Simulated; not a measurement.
# F_i (4-fold void) (+1) in a 72-atom cell of ZnF2 (P4_2/mnm), part 2 of 2

How does the lattice of ZnF2 (P4_2/mnm) respond to F_i (4-fold void) at charge +1, and which states lie at the filling edge? The model is a cell of 72 host atoms with 1 F put in.

Plane-wave PAW DFT, PBEsol; relaxation and single points of a defect supercell at fixed charge in a uniform background.

So far: The structure; Geometry, PBEsol.

## (3) Single point

Level of this step: plane-wave PAW DFT, PBEsol; single point of a charged defect supercell on the structure relaxed with PBEsol.

Defect states can disperse in a cell of this size, so the energy is taken again at a 2×2×2 shifted mesh, on the relaxed structure. This run also reports how far each state near the gap is spread, and the spin density at the nuclei.

The sampling is now a 2×2×2 shifted mesh.

Contents of qp1_M2.point/input.yaml:

```yaml
crystal:
  checkpoint: "../qp1_M2.relax_smeared.run"
  host: checkpoint
total_charge: 1
basis:
  ecutwfc: 420
  xc_grid: 2
hamiltonian:
  xc: pbesol
kpoints:
  mp_grid: { grid: [2, 2, 2], shift: [0.5, 0.5, 0.5] }
magnetization:
  spin_polarized: true
  initial_magnetization: 2
  spin_locking: { lock_magnetization: hard }
scf:
  occupations: { method: fermi_dirac, width: 0.01 }
  max_iter: 60
output:
  forces: true
  eigenvalues: true
  charged_corrections:
    epsilon: [2.57, 2.57, 2.68]
    static_epsilon: [8.79, 8.79, 6.75]
    defect_position: [0.25, 0.0, 0.25]
  eigenstates: { localisation: true }
  populations: true
  efg: {}
checkpoint:
  read: "../qp1_M2.relax_smeared.run"
  write: "../qp1_M2.point.run"
  compress: false
  write_wavefunctions: false
  write_every: 100000
```

Started as:

```
$ dft run input.yaml --threads 4 --pin off --max-ram 7536MiB --backend cpu --events-out ev --progress --plain --runs-dir out
```

Numbers of over 12 decimals in the logs are rounded to 6 here.

What it wrote:

```text
[...]
crystal.checkpoint: the structure is that of <dir>, a `relax` run, at its step 11: its result, under pbesol at a charge of 1 e; 73 atoms read, 0 with a starting moment; crystal.structure_sha256 for this input is
[...]
Crystal: 73 atoms, lattice volume = 835.407 Å³
Basis set: ecut = 420 eV, 16327 PW (Γ), exchange–correlation on 128×128×128 points (8 copies of the dense FFT grid, shifted against one another)
Bands: 389, of which v1, the nominal top of the filled ones, is band 315 counted from 1 (314 counted from 0)
Symmetry: 1 space group operations
[...]
k-points: 4 of 8 (time reversal used)
[...]
Stability of the state it starts from, as read at its close in the collinear treatment: not read negative (Ritz values of 1 − χ₀K, real part plus size of imaginary part, from 1.0 to 1.2, by its mixing steps under no symmetry); [...]
Starting moments: Σ|m| = 2 μB on 73 of 73 sites; this step starts from the density that it was given
[...]
iter 1 solved again at ethr=6.28e-6 eV; its pass at ethr=3.10e-3 eV (dr2=3.95e-2 eV) is discarded
SCF iter   1: F=—  HF=-117993.844357 eV  |F-HF|=—  |Δ(HF+E_count)|=         —  Δρ=2.71e-3 (↑3.21e-5 ↓2.71e-3)  dr2=3.92e-2  dr2_m=1.40e-2  M=2.000 μB ∫|m|=2.176 μB  β_m=0.30  ethr=6.28e-6  ⟨swp⟩=5.0  Hψ=19433  notcnv=0
[...]
spin=Collinear: Kerker preconditioning applied to the charge; magnetization (m = ρ↑ − ρ↓) channel mixes plain (no charge-response kernel on spin).
SCF iter   2: F=—  HF=-117993.839634 eV  |F-HF|=—  |Δ(HF+E_count)|=   4.72e-3  Δρ=1.13e-3 (↑3.21e-4 ↓1.13e-3)  dr2=5.18e-3  dr2_m=3.11e-3  M=2.000 μB ∫|m|=2.172 μB  β_m=0.37  ethr=6.22e-6  ⟨swp⟩=3.8  Hψ=4232  notcnv=0  defer=1
[...]
SCF iter  17: F=-117993.839944 eV  HF=-117993.839944 eV  |F-HF|=7.33e-8  |Δ(HF+E_count)|=   1.70e-8  Δρ=1.47e-6 (↑8.35e-7 ↓1.47e-6)  dr2=8.46e-8  dr2_m=2.51e-9  M=2.000 μB ∫|m|=2.172 μB  ethr=1.59e-11  ⟨swp⟩=3.9  Hψ=9518  notcnv=0
SCF 1 converged in 17 iterations: F = -117993.839944 eV  dr2 = 8.46e-8
[...]
SCF converged after 17 iterations
[...]
Magnetization: 2.0000 μB (316.0000 up, 314.0000 down)
Absolute magnetization: 2.1740 μB (∫|ρ↑−ρ↓|, with the PAW one-centre terms)
[...]
Per-site moments (μB) at R_I (Å): [(0.00910785, 0.839342), (0.010637, 0.833369), (0.012773, 0.836556), [... 70 left out ...]
Free energy (F): -117993.839944 eV
[...]
Internal energy: -117993.823899 eV  (E = F + TS)
E sigma→0 (E₀):  -117993.831921 eV
Entropy (-TS):   -0.016044 eV (-0.220 meV/atom)
Fermi energy:    3.531636 (↑ 5.644878, ↓ 3.531158) eV
[...]
--- Forces (eV/Å), atoms counted from 1 ---
  atom   1  Zn    -0.00687841    -0.00085477    -0.00156465
  atom   2  Zn    -0.00837948     0.01078722    -0.00438973
  [... 1 atom left out ...]
  atom   4  F      0.01392334    -0.00875522     0.00456898
  [... 3 atoms left out ...]
  atom   8  Zn    -0.01484222     0.00345742     0.01050751
  [... 2 atoms left out ...]
  atom  11  F     -0.00419875    -0.00754690    -0.00892562
  [... 7 atoms left out ...]
  atom  19  Zn    -0.00945278     0.00036038     0.00096859
  [... 4 atoms left out ...]
  atom  24  F     -0.00063886    -0.00735010    -0.00084455
  [... 2 atoms left out ...]
  atom  27  F      0.00796343     0.01784825    -0.00874119
  [... 2 atoms left out ...]
  atom  30  F     -0.02513390     0.02904079     0.00018093
  [... 13 atoms left out ...]
  atom  44  Zn     0.02159651    -0.00466776     0.00568913
  [... 28 atoms left out ...]
  atom  73  F      0.00338720    -0.00674182     0.00143117
  max |Σ_I F_I| component: 2.23e-5 eV/Å
--- PAW observables at the nuclei: V_zz in 10²¹ V/m², potentials from the cell's mean, atoms counted from 1 ---
  atom   1  Zn V_zz =    +1.835930   η = 0.8192   by run symmetry: allowed
            electrostatic potential = -3942.028148 V   contact ρ = 166237.804906 e/Å³   contact ρ_s (e/Å³): all electrons -0.107467, valence -0.086935
  [... 4 lines on atoms farther from the defect left out ...]
  atom   4  F  V_zz =    -4.623132   η = 0.8545   by run symmetry: allowed
[...]
atom   8  Zn V_zz =    +2.582714   η = 0.5617   by run symmetry: allowed
[...]
atom  11  F  V_zz =    -9.841779   η = 0.4578   by run symmetry: allowed
[...]
atom  19  Zn V_zz =    +2.333846   η = 0.1310   by run symmetry: allowed
[...]
atom  24  F  V_zz =   +11.920615   η = 0.0954   by run symmetry: allowed
[...]
atom  27  F  V_zz =    -9.522829   η = 0.6663   by run symmetry: allowed
[...]
atom  30  F  V_zz =    -9.717760   η = 0.4172   by run symmetry: allowed
[...]
atom  44  Zn V_zz =    +2.081806   η = 0.4590   by run symmetry: allowed
[...]
atom  73  F  V_zz =   +24.776243   η = 0.3575   by run symmetry: allowed
[...]
F Makov-Payne    = n/a  (the rows are of the electrons' constant alone; dft place-levels tells what screens the charge)
[...]
--- Band table (eV; the first three rows and the last of 8) ---
[...]
[... further k-points left out ...]
--- Löwdin populations: 73 sites ---
  site symbol       q [e]    m [muB]
     0     Zn     10.4521     0.0072
     1     Zn     10.4496     0.0079
  [... 1 atom left out ...]
     3      F      7.6280     0.1084
  [... 3 atoms left out ...]
     7     Zn     10.4491     0.0084
  [... 2 atoms left out ...]
    10      F      7.6888     0.0120
  [... 7 atoms left out ...]
    18     Zn     10.4530     0.0048
  [... 4 atoms left out ...]
    23      F      7.4640     0.3499
  [... 2 atoms left out ...]
    26      F      7.6887     0.0171
  [... 2 atoms left out ...]
    29      F      7.6925     0.0124
  [... 13 atoms left out ...]
    43     Zn     10.4453     0.0149
  [... 28 atoms left out ...]
    72      F      7.3619     0.5216
  spilling = 0.004858 (of n_electrons = 630.000000)
```

Elapsed: 6.4 min, on 4 threads of Arm Neoverse V1, shared host; peak memory 6.1 GiB.

The column dr2 measures how far the density is from self-consistency, as an energy; F and HF (Harris–Foulkes) agree once it is small.

Under PBEsol at a 2×2×2 shifted mesh the largest force component on this structure is 0.04 eV/Å.

From eigenstates.tsv, first k-point; energies on the run's zero. The participation number counts the atoms that a state is spread over, of 73; bands count from 0.

| spin | band | energy (eV) | occupation | participation | largest share on | share |
| --- | --- | --- | --- | --- | --- | --- |
| down | 309 | 3.376 | 1.00 | 60.8 | Zn25 | 0.03 |
| down | 310 | 3.423 | 1.00 | 48.7 | Zn37 | 0.05 |
| down | 311 | 3.441 | 1.00 | 47.4 | Zn67 | 0.05 |
| down | 312 | 3.508 | 0.91 | 54.5 | Zn43 | 0.04 |
| down | 313 | 3.518 | 0.78 | 53.6 | Zn31 | 0.04 |
| down | 314 | 3.539 | 0.32 | 50.9 | Zn13 | 0.05 |
| down | 315 | 4.177 | 0.00 | 2.8 | F73 | 0.49 |
| down | 316 | 7.806 | 0.00 | 69.9 | Zn1 | 0.02 |
| down | 317 | 9.103 | 0.00 | 66.9 | Zn38 | 0.02 |
| down | 318 | 9.119 | 0.00 | 66.7 | Zn2 | 0.03 |
| down | 319 | 9.226 | 0.00 | 70.3 | Zn8 | 0.02 |
| up | 310 | 3.332 | 1.00 | 60.5 | Zn25 | 0.03 |
| up | 311 | 3.385 | 1.00 | 48.8 | Zn37 | 0.05 |
| up | 312 | 3.398 | 1.00 | 48.8 | Zn67 | 0.04 |
| up | 313 | 3.468 | 1.00 | 54.5 | Zn43 | 0.04 |
| up | 314 | 3.478 | 1.00 | 53.7 | Zn7 | 0.04 |
| up | 315 | 3.497 | 1.00 | 54.9 | Zn13 | 0.04 |
| up | 316 | 7.793 | 0.00 | 69.8 | Zn1 | 0.02 |
| up | 317 | 9.086 | 0.00 | 68.6 | Zn38 | 0.02 |
| up | 318 | 9.103 | 0.00 | 68.2 | Zn2 | 0.03 |
| up | 319 | 9.211 | 0.00 | 70.4 | Zn8 | 0.02 |
| up | 320 | 10.006 | 0.00 | 68.8 | Zn55 | 0.02 |

Valence electrons by atom (Löwdin), nearest atoms first, with the excess over far atoms of the same element, which can also hold differences between inequivalent host sites (the log counts sites from 0):

| atom | distance from the centre (Å) | electrons | excess |
| --- | --- | --- | --- |
| F73 | 0.87 | 7.362 | -0.330 |
| F4 | 1.98 | 7.628 | -0.064 |
| F11 | 2.02 | 7.689 | -0.003 |
| F27 | 2.14 | 7.689 | -0.004 |
| Zn1 | 2.46 | 10.452 | 0.009 |
| Zn19 | 2.47 | 10.453 | 0.010 |
| F24 | 2.47 | 7.464 | -0.228 |
| Zn8 | 2.54 | 10.449 | 0.006 |

The largest moments in the atoms' spheres: F73 0.50, F24 0.34, F4 0.11, Zn61 0.02, F57 0.02, F63 0.02 μB.

Isotropic hyperfine couplings from the contact spin densities (Fermi contact term with core polarisation, no dipolar part), the largest:

| atom | isotope | distance from the centre (Å) | contact spin density (e/Å³) | A (MHz) |
| --- | --- | --- | --- | --- |
| F24 | 19F | 2.47 | 0.357 | 111.3 |
| F73 | 19F | 0.87 | 0.199 | 62.0 |
| F4 | 19F | 1.98 | 0.149 | 46.5 |
| Zn19 | 67Zn | 2.47 | -0.268 | -5.6 |
| F27 | 19F | 2.14 | -0.0148 | -4.6 |
| F21 | 19F | 3.11 | -0.0148 | -4.6 |
| F40 | 19F | 3.49 | -0.0148 | -4.6 |
| F5 | 19F | 3.00 | -0.0129 | -4.0 |
| F11 | 19F | 2.02 | -0.0128 | -4.0 |
| Zn8 | 67Zn | 2.54 | -0.185 | -3.8 |

From the caveats of place-levels on the PBEsol run of this state at a 2×2×2 shifted mesh, each cut to its opening words:

- charge +1 (2 μB): it parts from the run at its places by a charge that spreads by about 4.4 Å along one vector (1.6 Å or more is wide), by its potential at epsilon [2.57, 2.57, [...]
- charge +1 (2 μB): a band-filling correction moves a carrier to the host's band edge, which changes its energy by -0.158 eV
- charge +1 (2 μB): its alignment with the host at atomic sites is doubtful: the mean over the far sites moves by +0.0606 eV from their farther parts to their nearer, more than [...]
- charge +1 (2 μB): its displacements don't fall off away from the defect: farther atoms stand 0.027 Å off the host's places

## (4) What came out

| Property | Result |
| --- | --- |
| charge | +1 |
| total moment | 2.00 μB, locked in the input |
| energy gained in the first finished relaxation of this state as set up | 2.94 eV, from the start as set up |
| largest displacement from the places given at the start | 0.87 Å |
| neighbours of F73 | F 1.95, Zn 2.06, F 2.23, F 2.51, F 2.52, F 2.56, F 2.56 Å |
| states at the filling edge | filled in part |
| largest moment in an atom's sphere | 0.50 μB on F73 |

**Reading.** At charge +1 the cell relaxes by 2.94 eV from its start (a figure that depends in part on that start) in its first finished relaxation; after the last one (PBEsol) atoms stand up to 0.87 Å from the places given at the start. place-levels (PBEsol) holds charge +1 at 2 μB (lowest) and 0 μB (0.11 eV over the lowest), and puts (+1/0) at 0.00 eV (with band filling) above the valence top, with a gap of 3.45 eV. The energy fell by 2.942 eV from the randomly displaced start; against the sites as typed, F73 ends farthest off, by 0.87 Å, once the mean shift is taken out. F73 ends 0.87 Å from where it was put, so the defect's name tells the start alone. Against a neutral run at the same places, place-levels reads the difference in charge as wide (4.43 Å where it is widest against the cell, wide from 1.63 Å); the carrier so read can be that of either run. Under PBEsol at a 2×2×2 shifted mesh, some levels at the filling edge are filled in part, under a smearing of 0.01 eV. Under PBEsol at a 2×2×2 shifted mesh, the place-levels run that reads this state adds a band-filling term of -0.16 eV, which it does where it finds carriers beyond a band edge of the host. Fixed occupations did not converge here, and a width of 0.01 eV did. Keep in mind: PBEsol makes the gap too small and tends to spread out bound carriers.

[Logs are printed without paths, hosts, clocks, repeated set-up lines and the standing remarks that a program may print on its own settings, such as how far it seeks lower states.]

[Hosts, paths, dates, database ids (printed as entryN), source tags and the programs' standing remarks are cut or masked in the printed files.]

[A defect's name tells the site on which it was built; relaxed atoms can leave that site.]

[For some hosts the program warned that the k-mesh of the response run may be too coarse for force constants and the static dielectric constant; such warnings are not shown here.]
